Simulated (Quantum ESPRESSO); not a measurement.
**Collinear magnetic orders of MnCoO3 with Quantum ESPRESSO**

A self-consistent run ends on one state, which hangs on the start. Several orders of MnCoO3 are started in Quantum ESPRESSO and their energies compared.

Calculated with Quantum ESPRESSO 7.5; PBEsol with U = 3.5 eV on Co d and U = 4 eV on Mn d (ortho-atomic projectors); plane waves with GBRV 1.5 PBEsol potentials, no spin-orbit coupling.

## Step 1: Starting point

The structure is trigonal, space group R-3 (No. 148). Conventional cell: a = 4.926 Å, b = 4.926 Å, c = 13.734 Å, α = 90.00°, β = 90.00°, γ = 120.00°. Mn has 6 O at 1.90 to 1.93 Å nearest. Nearest to Co lie 6 O at 1.99 to 2.17 Å. Nearest to O lie 2 Mn at 1.90 to 1.93 Å and 2 Co at 1.99 to 2.17 Å. Farther neighbours and most contacts between anions are not listed.

The cell comes from Materials Project 2023-11-01, a database of computed structures, and need not be the stable phase.

## Step 2: Start 1: ferro ++++

The signs are those of the starting moments on the seeded atoms, the atoms that are given a moment.

Contents of pw.in:

```
&CONTROL
  calculation = 'scf'
  prefix = 'pwscf'
  outdir = './tmp'
  pseudo_dir = './pseudo'
  disk_io = 'nowf'
/
&SYSTEM
  ibrav = 0
  celldm(1) = 8
  nat = 10
  ntyp = 3
  ecutwfc = 40
  ecutrho = 280
  nbnd = 72
  occupations = 'smearing'
  smearing = 'fd'
  degauss = 0.00367493
  nspin = 2
  starting_magnetization(1) = 0.3
  starting_magnetization(2) = 0.1765
  starting_magnetization(3) = 0
/
&ELECTRONS
  conv_thr = 2d-08
  electron_maxstep = 150
  mixing_beta = 0.3
/
ATOMIC_SPECIES
Mn     54.9380 mn_pbesol_v1.5.uspp.F.UPF
Co     58.9332 co_pbesol_v1.2.uspp.F.UPF
O      15.9990 o_pbesol_v1.2.uspp.F.UPF
CELL_PARAMETERS alat
   0.5817905606227    0.3358969367921    1.0813843777135
  -0.5817905606227    0.3358969367921    1.0813843777135
   0.0000000000000   -0.6717938735842    1.0813843777135
ATOMIC_POSITIONS crystal
Mn      0.1579004700    0.1579004700    0.1579004700
Mn      0.8420995300    0.8420995300    0.8420995300
Co      0.3575765300    0.3575765300    0.3575765300
Co      0.6424234700    0.6424234700    0.6424234700
O       0.9468011200    0.5611167400    0.2256569800
O       0.2256569800    0.9468011200    0.5611167400
O       0.5611167400    0.2256569800    0.9468011200
O       0.0531988800    0.4388832600    0.7743430200
O       0.4388832600    0.7743430200    0.0531988800
O       0.7743430200    0.0531988800    0.4388832600
K_POINTS automatic
6 6 6 0 0 0
HUBBARD {ortho-atomic}
U Mn-3d 4.0000
U Co-3d 3.5000
```

Command:

```console
OMP_NUM_THREADS=1 mpirun -n 4 pw.x -nk 4 -in pw.in > pw.out
```

The log of the run:

```text
Program PWSCF v.7.5 starts

     Message from routine setup:
     using ibrav=0 with symmetry is DISCOURAGED, use correct ibrav instead

     K-points division:     npool     =       4
     Subspace diagonalization in iterative solution of the eigenvalue problem:

     G-vector sticks info
     --------------------
     sticks:   dense  smooth     PW     G-vecs:    dense   smooth      PW
     Sum        1885    1083    331                51401    22277    3769

     Using Slab Decomposition

     bravais-lattice index     =            0
     lattice parameter (alat)  =       8.0000  a.u.
     unit-cell volume          =     649.1933 (a.u.)^3
     number of atoms/cell      =           10
     number of atomic types    =            3
     number of electrons       =       100.00
     number of Kohn-Sham states=           72
     kinetic-energy cutoff     =      40.0000  Ry
     charge density cutoff     =     280.0000  Ry
     scf convergence threshold =      2.0E-08
     mixing beta               =       0.3000
     number of iterations used =            8  plain     mixing
     Exchange-correlation= SLA  PW   PSX  PSC
                           (   1   4  10   8   0   0   0)
     Hubbard projectors: ortho-atomic
     Hubbard parameters of DFT+U (Dudarev formulation) in eV:
     U(Mn-3d) =  4.0000
     U(Co-3d) =  3.5000

     Internal variables: lda_plus_u =T, lda_plus_u_kind = 0

     Internal variables: orbital_resolved =F, hub_pot_fix =F, apply_U = F

     celldm(1)=   8.000000  celldm(2)=   0.000000  celldm(3)=   0.000000
     celldm(4)=   0.000000  celldm(5)=   0.000000  celldm(6)=   0.000000

     crystal axes: (cart. coord. in units of alat)
               a(1) = (   0.581791   0.335897   1.081384 )
               a(2) = (  -0.581791   0.335897   1.081384 )
               a(3) = (   0.000000  -0.671794   1.081384 )

     reciprocal axes: (cart. coord. in units 2 pi/alat)
               b(1) = (  0.859416  0.496184  0.308247 )
               b(2) = ( -0.859416  0.496184  0.308247 )
               b(3) = (  0.000000 -0.992368  0.308247 )

     PseudoPot. # 1 for Mn read from file:
     mn_pbesol_v1.5.uspp.F.UPF
     Pseudo is Ultrasoft + core correction, Zval = 15.0
     Generated by new atomic code, or converted to UPF format
     Using radial grid of  859 points,  6 beta functions with:
                l(1) =   0
                l(2) =   0
                l(3) =   1
                l(4) =   1
                l(5) =   2
                l(6) =   2
     Q(r) pseudized with  8 coefficients,  rinner =    0.950   0.950   0.950
                                                       0.950   0.950

     PseudoPot. # 2 for Co read from file:
     co_pbesol_v1.2.uspp.F.UPF
     Pseudo is Ultrasoft + core correction, Zval = 17.0
     Generated by new atomic code, or converted to UPF format
     Using radial grid of  863 points,  6 beta functions with:
                l(1) =   0
                l(2) =   0
                l(3) =   1
                l(4) =   1
                l(5) =   2
                l(6) =   2
     Q(r) pseudized with  8 coefficients,  rinner =    1.200   1.200   1.200
                                                       1.200   1.200

     PseudoPot. # 3 for O  read from file:
     o_pbesol_v1.2.uspp.F.UPF
     Pseudo is Ultrasoft + core correction, Zval =  6.0
     Generated by new atomic code, or converted to UPF format
     Using radial grid of  737 points,  5 beta functions with:
                l(1) =   0
                l(2) =   0
                l(3) =   1
                l(4) =   1
                l(5) =   2
     Q(r) pseudized with  8 coefficients,  rinner =    0.900   0.900   0.900
                                                       0.900   0.900

     atomic species   valence    mass     pseudopotential
     Mn               15.00    54.93800     Mn( 1.00)
     Co               17.00    58.93320     Co( 1.00)
     O                 6.00    15.99900     O ( 1.00)

     Starting magnetic structure
     atomic species   magnetization
     Mn              0.300
     Co              0.176
     O               0.000

      6 Sym. Ops., with inversion, found

   Cartesian axes

     site n.     atom                  positions (alat units)
         1        Mn     tau(   1) = (   0.0000000   0.0000000   0.5122533  )
         2        Mn     tau(   2) = (  -0.0000000   0.0000000   2.7318998  )
         3        Co     tau(   3) = (   0.0000000   0.0000000   1.1600330  )
         4        Co     tau(   4) = (   0.0000000  -0.0000000   2.0841201  )
         5        O      tau(   5) = (   0.2243875   0.3549100   1.8746607  )
         6        O      tau(   6) = (  -0.4195549   0.0168703   1.8746607  )
         7        O      tau(   7) = (   0.1951673  -0.3717803   1.8746607  )
         8        O      tau(   8) = (  -0.2243875  -0.3549100   1.3694924  )
         9        O      tau(   9) = (  -0.1951673   0.3717803   1.3694924  )
        10        O      tau(  10) = (   0.4195549  -0.0168703   1.3694924  )

     number of k points=    40  Fermi-Dirac smearing, width (Ry)=  0.0037
                       cart. coord. in units 2pi/alat
        k(    1) = (   0.0000000   0.0000000   0.0000000), wk =   0.0046296
        k(    2) = (   0.0000000  -0.1653946   0.0513745), wk =   0.0277778
        k(    3) = (   0.0000000  -0.3307893   0.1027490), wk =   0.0277778
        k(    4) = (   0.0000000   0.4961839  -0.1541234), wk =   0.0138889
        k(    5) = (  -0.1432360  -0.0826973   0.1027490), wk =   0.0277778
        [... 35 further k-points ...]

     Dense  grid:    51401 G-vectors     FFT dimensions: (  60,  60,  60)

     Smooth grid:    22277 G-vectors     FFT dimensions: (  45,  45,  45)

     Check: negative core charge=   -0.000042
     Generating pointlists ...
     new r_m :   0.1849 (alat units)  1.4795 (a.u.) for type    1
     new r_m :   0.1936 (alat units)  1.5485 (a.u.) for type    2
     new r_m :   0.1849 (alat units)  1.4795 (a.u.) for type    3

     Initial potential from superposition of free atoms

     starting charge      96.9998, renormalised to     100.0000

     STARTING HUBBARD OCCUPATIONS:

     =================== HUBBARD OCCUPATIONS ===================
     ------------------------ ATOM    1 ------------------------
     Tr[ns(  1)] (up, down, total) =   5.00000  0.00000  5.00000
     Atomic magnetic moment for atom   1 =   5.00000
     [... lines left out ...]
     ------------------------ ATOM    2 ------------------------
     Tr[ns(  2)] (up, down, total) =   5.00000  0.00000  5.00000
     Atomic magnetic moment for atom   2 =   5.00000
     [... lines left out ...]
     ------------------------ ATOM    3 ------------------------
     Tr[ns(  3)] (up, down, total) =   5.00000  2.00000  7.00000
     Atomic magnetic moment for atom   3 =   3.00000
     [... lines left out ...]
     ------------------------ ATOM    4 ------------------------
     Tr[ns(  4)] (up, down, total) =   5.00000  2.00000  7.00000
     Atomic magnetic moment for atom   4 =   3.00000
     [... lines left out ...]
     Number of occupied Hubbard levels =   24.0000

     Atomic wfc used for Hubbard projectors are orthogonalized

     Starting wfcs are   76 randomized atomic wfcs

     Self-consistent Calculation

     iteration #  1     ecut=    40.00 Ry     beta= 0.30
     Davidson diagonalization with overlap
     ethr =  1.00E-02,  avg # of iterations =  4.3

     =================== HUBBARD OCCUPATIONS ===================
     ------------------------ ATOM    1 ------------------------
     Tr[ns(  1)] (up, down, total) =   4.76464  0.29670  5.06134
     Atomic magnetic moment for atom   1 =   4.46795
     [... lines left out ...]
     ------------------------ ATOM    2 ------------------------
     Tr[ns(  2)] (up, down, total) =   4.76464  0.29670  5.06134
     Atomic magnetic moment for atom   2 =   4.46795
     [... lines left out ...]
     ------------------------ ATOM    3 ------------------------
     Tr[ns(  3)] (up, down, total) =   4.85550  0.31975  5.17525
     Atomic magnetic moment for atom   3 =   4.53576
     [... lines left out ...]
     ------------------------ ATOM    4 ------------------------
     Tr[ns(  4)] (up, down, total) =   4.85550  0.31975  5.17525
     Atomic magnetic moment for atom   4 =   4.53576
     [... lines left out ...]
     Number of occupied Hubbard levels =   20.4732

     total energy              =   -1207.90766331 Ry
     estimated scf accuracy    <      12.62546494 Ry

     total magnetization       =    19.39 Bohr mag/cell
     absolute magnetization    =    19.39 Bohr mag/cell

     iteration #  2     ecut=    40.00 Ry     beta= 0.30
     Davidson diagonalization with overlap
     ethr =  1.00E-02,  avg # of iterations =  2.0

     total energy              =   -1208.10673649 Ry
     estimated scf accuracy    <      42.58836413 Ry

     total magnetization       =     0.02 Bohr mag/cell
     absolute magnetization    =     4.45 Bohr mag/cell

     iteration #  3     ecut=    40.00 Ry     beta= 0.30
     Davidson diagonalization with overlap
     ethr =  1.00E-02,  avg # of iterations =  1.6

     total energy              =   -1211.12956956 Ry
     estimated scf accuracy    <       1.57012151 Ry

     total magnetization       =    16.09 Bohr mag/cell
     absolute magnetization    =    16.11 Bohr mag/cell

     [... further iterations left out ...]

     iteration # 23     ecut=    40.00 Ry     beta= 0.30
     Davidson diagonalization with overlap
     ethr =  7.24E-10,  avg # of iterations =  2.0

     total energy              =   -1211.51892067 Ry
     estimated scf accuracy    <       0.00000159 Ry

     total magnetization       =    12.00 Bohr mag/cell
     absolute magnetization    =    12.58 Bohr mag/cell

     iteration # 24     ecut=    40.00 Ry     beta= 0.30
     Davidson diagonalization with overlap
     ethr =  7.24E-10,  avg # of iterations =  2.0

     total energy              =   -1211.51892158 Ry
     estimated scf accuracy    <       0.00000011 Ry

     total magnetization       =    12.00 Bohr mag/cell
     absolute magnetization    =    12.58 Bohr mag/cell

     iteration # 25     ecut=    40.00 Ry     beta= 0.30
     Davidson diagonalization with overlap
     ethr =  1.06E-10,  avg # of iterations =  1.5

     total energy              =   -1211.51892174 Ry
     estimated scf accuracy    <       0.00000003 Ry

     total magnetization       =    12.00 Bohr mag/cell
     absolute magnetization    =    12.58 Bohr mag/cell

     iteration # 26     ecut=    40.00 Ry     beta= 0.30
     Davidson diagonalization with overlap
     ethr =  2.92E-11,  avg # of iterations =  1.0

     Magnetic moment per site  (integrated on atomic sphere of radius R)
     atom   1 (R=0.185)  charge= 11.7005  magn=  2.8319
     atom   2 (R=0.185)  charge= 11.7005  magn=  2.8319
     atom   3 (R=0.194)  charge= 14.2544  magn=  2.4997
     atom   4 (R=0.194)  charge= 14.2544  magn=  2.4997
     atom   5 (R=0.185)  charge=  5.2475  magn=  0.0076
     atom   6 (R=0.185)  charge=  5.2475  magn=  0.0076
     atom   7 (R=0.185)  charge=  5.2475  magn=  0.0076
     atom   8 (R=0.185)  charge=  5.2475  magn=  0.0076
     atom   9 (R=0.185)  charge=  5.2475  magn=  0.0076
     atom  10 (R=0.185)  charge=  5.2475  magn=  0.0076

     End of self-consistent calculation

     =================== HUBBARD OCCUPATIONS ===================
     ------------------------ ATOM    1 ------------------------
     Tr[ns(  1)] (up, down, total) =   4.15041  0.89059  5.04100
     Atomic magnetic moment for atom   1 =   3.25982
     [... lines left out ...]
     ------------------------ ATOM    2 ------------------------
     Tr[ns(  2)] (up, down, total) =   4.15041  0.89059  5.04100
     Atomic magnetic moment for atom   2 =   3.25982
     [... lines left out ...]
     ------------------------ ATOM    3 ------------------------
     Tr[ns(  3)] (up, down, total) =   4.92407  2.30482  7.22889
     Atomic magnetic moment for atom   3 =   2.61925
     [... lines left out ...]
     ------------------------ ATOM    4 ------------------------
     Tr[ns(  4)] (up, down, total) =   4.92407  2.30482  7.22889
     Atomic magnetic moment for atom   4 =   2.61925
     [... lines left out ...]
     Number of occupied Hubbard levels =   24.5398

     [... lines left out ...]
     the Fermi energy is    11.7928 ev

!    total energy              =   -1211.51892176 Ry
     estimated scf accuracy    <       0.00000001 Ry
     smearing contrib. (-TS)   =      -0.00345516 Ry
     internal energy E=F+TS    =   -1211.51546660 Ry

     The total energy is F=E-TS. E is the sum of the following terms:
     one-electron contribution =    -666.01807668 Ry
     hartree contribution      =     384.89702120 Ry
     xc contribution           =    -160.51439185 Ry
     ewald contribution        =    -770.45047673 Ry
     Hubbard energy            =       0.57045746 Ry

     total magnetization       =    12.00 Bohr mag/cell
     absolute magnetization    =    12.58 Bohr mag/cell

     convergence has been achieved in  26 iterations

=------------------------------------------------------------------------------=
   JOB DONE.
=------------------------------------------------------------------------------=
```

The job ended after 4.8 min (4 MPI ranks of Arm Neoverse V1, shared host; peak memory 0.91 GiB).

Spin moment in the atom's sphere by atom:

```csv
atom,spin moment in the atom's sphere (μB)
Mn1,2.83
Mn2,2.83
Co3,2.50
Co4,2.50
O5,0.01
O6,0.01
O7,0.01
O8,0.01
O9,0.01
O10,0.01
```

Read from the output:

```
smearing term TS       : 0.04701 eV
magnetization          : 12 μB
absolute magnetization : 12.58 μB
final state            : ferromagnetic
```

(Part 1 of 2 ends here.)

[Logs and program files are shortened in this print: banners, set-up blocks, solver, clock and traceback lines can be left out without a mark of their own.]

[Logs are printed without paths, hosts, clocks, repeated set-up lines and the standing remarks that a program may print on its own settings, such as how far it seeks lower states.]

[Hosts, paths, dates, database ids (printed as entryN), source tags and the programs' standing remarks are cut or masked in the printed files.]

[Where a cell is said to come from a database of computed structures, the database is the Materials Project.]
